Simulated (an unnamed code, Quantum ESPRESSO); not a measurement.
# NaHO (R3m): faulty phonon inputs

Wanted: the program's answer to mistakes in the inputs for NaHO (R3m).

Method: DFT LDA, scalar-relativistic, plane waves, GBRV ultrasoft pseudopotentials, in Quantum ESPRESSO 7.5.

Most raw output is cut from this account.

### Step 1. Starting point

Symmetry: R3m, No. 160, trigonal system. Conventional cell: a = 3.661 Å, b = 3.661 Å, c = 7.155 Å, α = 90.00°, β = 90.00°, γ = 120.00°. Nearest to Na lie 3 H at 2.15 Å and 6 O at 2.33 to 2.53 Å. H has 1 O at 0.99 Å and 3 Na at 2.15 Å nearest. O has 4 H at 0.99 to 2.53 Å and 6 Na at 2.33 to 2.53 Å nearest. Farther neighbours and most contacts between anions are not listed.

Coordinates:

```cif
data_structure
_symmetry_space_group_name_H-M 'R3m:H'
_symmetry_Int_Tables_number 160
_cell_length_a 3.6606
_cell_length_b 3.6606
_cell_length_c 7.1550
_cell_angle_alpha 90.000
_cell_angle_beta 90.000
_cell_angle_gamma 120.000
_cell_volume 83.03
loop_
_atom_site_label
_atom_site_type_symbol
_atom_site_symmetry_multiplicity
_atom_site_Wyckoff_symbol
_atom_site_fract_x
_atom_site_fract_y
_atom_site_fract_z
_atom_site_occupancy
Na1 Na 3 a 0.33333 0.66667 0.67731 1
H1 H 3 a 0.33333 0.66667 0.28680 1
O1 O 3 a 0.33333 0.66667 0.14909 1
```

### Step 2. Self-consistent run for the response

Perturbation theory inherits every error of the wavefunctions, so the threshold is set near the limit of the arithmetic. With a gap, occupations are fixed, which also allows the response to an electric field.

File scf.in:

```
&control
   calculation = 'scf'
   prefix = 'x'
   outdir = './tmp'
   pseudo_dir = './pseudo'
   tprnfor = .true.
   tstress = .true.
/
&system
   ibrav = 0
   nat = 3
   ntyp = 3
   ecutwfc = 45.0
   ecutrho = 270.0
   occupations = 'fixed'
   nbnd = 10
/
&electrons
   conv_thr = 1.0d-12
   mixing_beta = 0.7
   electron_maxstep = 100
/
ATOMIC_SPECIES
 Na     22.9898  Na.upf
 H       1.0080  H.upf
 O      15.9990  O.upf
CELL_PARAMETERS angstrom
     1.830321928    1.056736856    2.384989848
    -1.830321928    1.056736856    2.384989848
     0.000000000   -2.113473718    2.384989845
ATOMIC_POSITIONS crystal
 Na     0.010643738   0.010643738   0.010643738
 H      0.620134186   0.620134186   0.620134186
 O      0.482427076   0.482427076   0.482427076
K_POINTS automatic
 6 6 6 0 0 0
```

Command:

```sh
$ OMP_NUM_THREADS=1 mpirun -n 4 pw.x -nk 4 -in scf.in > scf.out
```

Run time: 2 s. Hardware: 4 MPI ranks of Arm Neoverse V2, shared host; 7.7 s of CPU time.

This step gave:

| Item | Value |
| --- | --- |
| volume per atom | 9.226 Å³ |
| pressure | 0.06967 GPa |
| gap on the k-mesh | 3.548 eV |

The cell stands at 0.070 GPa, close enough for phonons.

### Step 3. Zone-centre response

At q = 0 one unit cell holds all displacements; symmetry groups them into irreducible representations that are solved one by one. The response to a field gives ε∞ and the Born charges, which polar modes need.

File ph.in:

```
phonons
&inputph
   prefix = 'x'
   outdir = './tmp'
   fildyn = 'g.dyn'
   tr2_ph = 1.0d-18
   epsil = .true.
/
0.000000000 0.000000000 0.000000000
```

Command:

```sh
$ OMP_NUM_THREADS=1 mpirun -n 4 ph.x -nk 4 -in ph.in > ph.out
```

Run time: 33 s. Hardware: 4 MPI ranks; 2.2 min of CPU time.

Read from the output:

| Property | Result |
| --- | --- |
| miss of the charge sum rule | 0.004340 e |
| largest acoustic frequency at the zone centre before the sum rule | -14.27 cm⁻¹ |
| highest optical zone-centre mode (no LO-TO term) | 3706 cm⁻¹ |
| lowest optical zone-centre mode | 170.3 cm⁻¹ |
| mean high-frequency dielectric constant | 2.565 |
| largest Born charge in size (third of the trace) | 1.335 e |

Born charge (rows field, columns displacement), before the sum rule (e), principal values of the symmetric part by kind of site:

| atom | atoms with these values | low | middle | high | mean |
| --- | --- | --- | --- | --- | --- |
| Na1 | 1 | 1.00 | 1.00 | 1.00 | 1.00 |
| H2 | 1 | 0.22 | 0.40 | 0.40 | 0.34 |
| O3 | 1 | -1.39 | -1.39 | -1.22 | -1.34 |

In full for O3:

```
-1.39  0.00  0.00
 0.00 -1.39  0.00
 0.00  0.00 -1.22
```

High-frequency dielectric tensor:

```
2.60 0.00 0.00
0.00 2.60 0.00
0.00 0.00 2.49
```

The acoustic modes at Γ come out as far as 14.3 cm⁻¹ from zero, where they should vanish, a sizeable error of basis and grid; the Born charges miss their sum rule by 0.0043 e, which is good.

### Step 4. Ground state: a misspelt card

scf.in, as its differences from that of step 2:

```diff
@@ -18,5 +18,5 @@
 &electrons
-   conv_thr = 1.0d-12
+   conv_thr = 1.0d-10
    mixing_beta = 0.7
-   electron_maxstep = 100
+   electron_maxstep = 60
 /
@@ -30,3 +30,3 @@
      0.000000000   -2.113473718    2.384989845
-ATOMIC_POSITIONS crystal
+ATOMIC_POSITION crystal
  Na     0.010643738   0.010643738   0.010643738
```

Command:

```sh
$ OMP_NUM_THREADS=1 mpirun -n 4 pw.x -nk 4 -in scf.in > scf.out
```

Wall time 0.6 s (4 MPI ranks).

The program refused the input: “Error in routine pos_iosys (1): atomic position info missing”.

The fault: a misspelt card.

Card names are matched letter by letter.

### Step 5. Results

| Quantity | Value |
| --- | --- |
| A misspelt card (pw.x) | refused: Error in routine pos_iosys (1): atomic position info missing |

**Reading.** An error message ends the chain for a misspelt card.

[Host names and launcher messages were left out of these logs when they were recorded.]

[Logs are printed without paths, hosts, clocks, repeated set-up lines and the standing remarks that a program may print on its own settings, such as how far it seeks lower states.]

[Hosts, paths, dates, database ids (printed as entryN), source tags and the programs' standing remarks are cut or masked in the printed files.]
